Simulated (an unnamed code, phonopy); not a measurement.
# KF (Carobbiite): gap against volume, fitted and tested on a withheld row

System: KF (Carobbiite), 1 K and 1 F in the cell, space group Fm-3m. From the study “KF (Carobbiite, Fm-3m): a volume series of phonon spectra”.

Method: DFT PBE, scalar-relativistic, plane waves, PAW (unnamed code). Settings shared by all rows: cutoff 420 eV.

The table, with one value held back:

```tsv
volume (Å³/atom)	gap (eV)
19.314	6.117
19.612	6.038
19.911	5.961
20.209	5.887
20.508	?
20.906	5.725
```

**Question.** Choose a law, fit it, and give the withheld gap (volume = 20.508 Å³/atom).

**Law.** While the same band edges bound the gap, it moves smoothly with the deformation; a parabola in u = ln(V/20.209) holds the slope and its change. In symbols, E_g = c0 + c1 u + c2 u², with gap in eV.

**Fit.** Least squares on 5 rows gives c0 = 5.88721, c1 = -4.90982 and c2 = 3.6729.

```tsv
volume (Å³/atom)	u	computed	fit	computed − fit
19.314	-0.045298	6.117	6.1172	-0.0002
19.612	-0.029986	6.038	6.0377	0.0003
19.911	-0.014856	5.961	5.9610	0.0000
20.209	0	5.887	5.8872	-0.0002
20.906	0.033908	5.725	5.7250	0.0000
```

The slope at u = 0 is -4.91 eV per unit of ln V, the volume deformation potential of the gap.

**Prediction.** At volume = 20.508 Å³/atom, u = 0.014687, so the law predicts 5.8159 eV. The computed value is 5.816 eV, within one unit of its last digit of the prediction. The row lies between fitted rows, so this is an interpolation. The miss is of the size of the rounding of the printed values.

Measured cost of this study's runs, whether or not they are used above (unnamed code, PBE, KF, 2 atoms, cutoff 420 eV), all on 2 threads of Arm Neoverse V2, shared host:

| run | k-mesh | q-mesh | runs | wall time |
| --- | --- | --- | --- | --- |
| SCF | 6×6×6 | – | 1 | 0.35 s |
| cell relaxation | 8×8×8 | – | 2 | 1.6 to 3.1 s each |
| DFPT phonons | 8×8×8 | 4×4×4 | 6 | 86 s to 1.7 min each |
| SCF | 8×8×8 | – | 5 | 0.51 to 0.67 s each |

[Logs are printed without paths, hosts, clocks, repeated set-up lines and the standing remarks that a program may print on its own settings, such as how far it seeks lower states.]

[Hosts, paths, dates, database ids (printed as entryN), source tags and the programs' standing remarks are cut or masked in the printed files.]

[A step with changed settings may run another functional than the one named; its input shows which.]
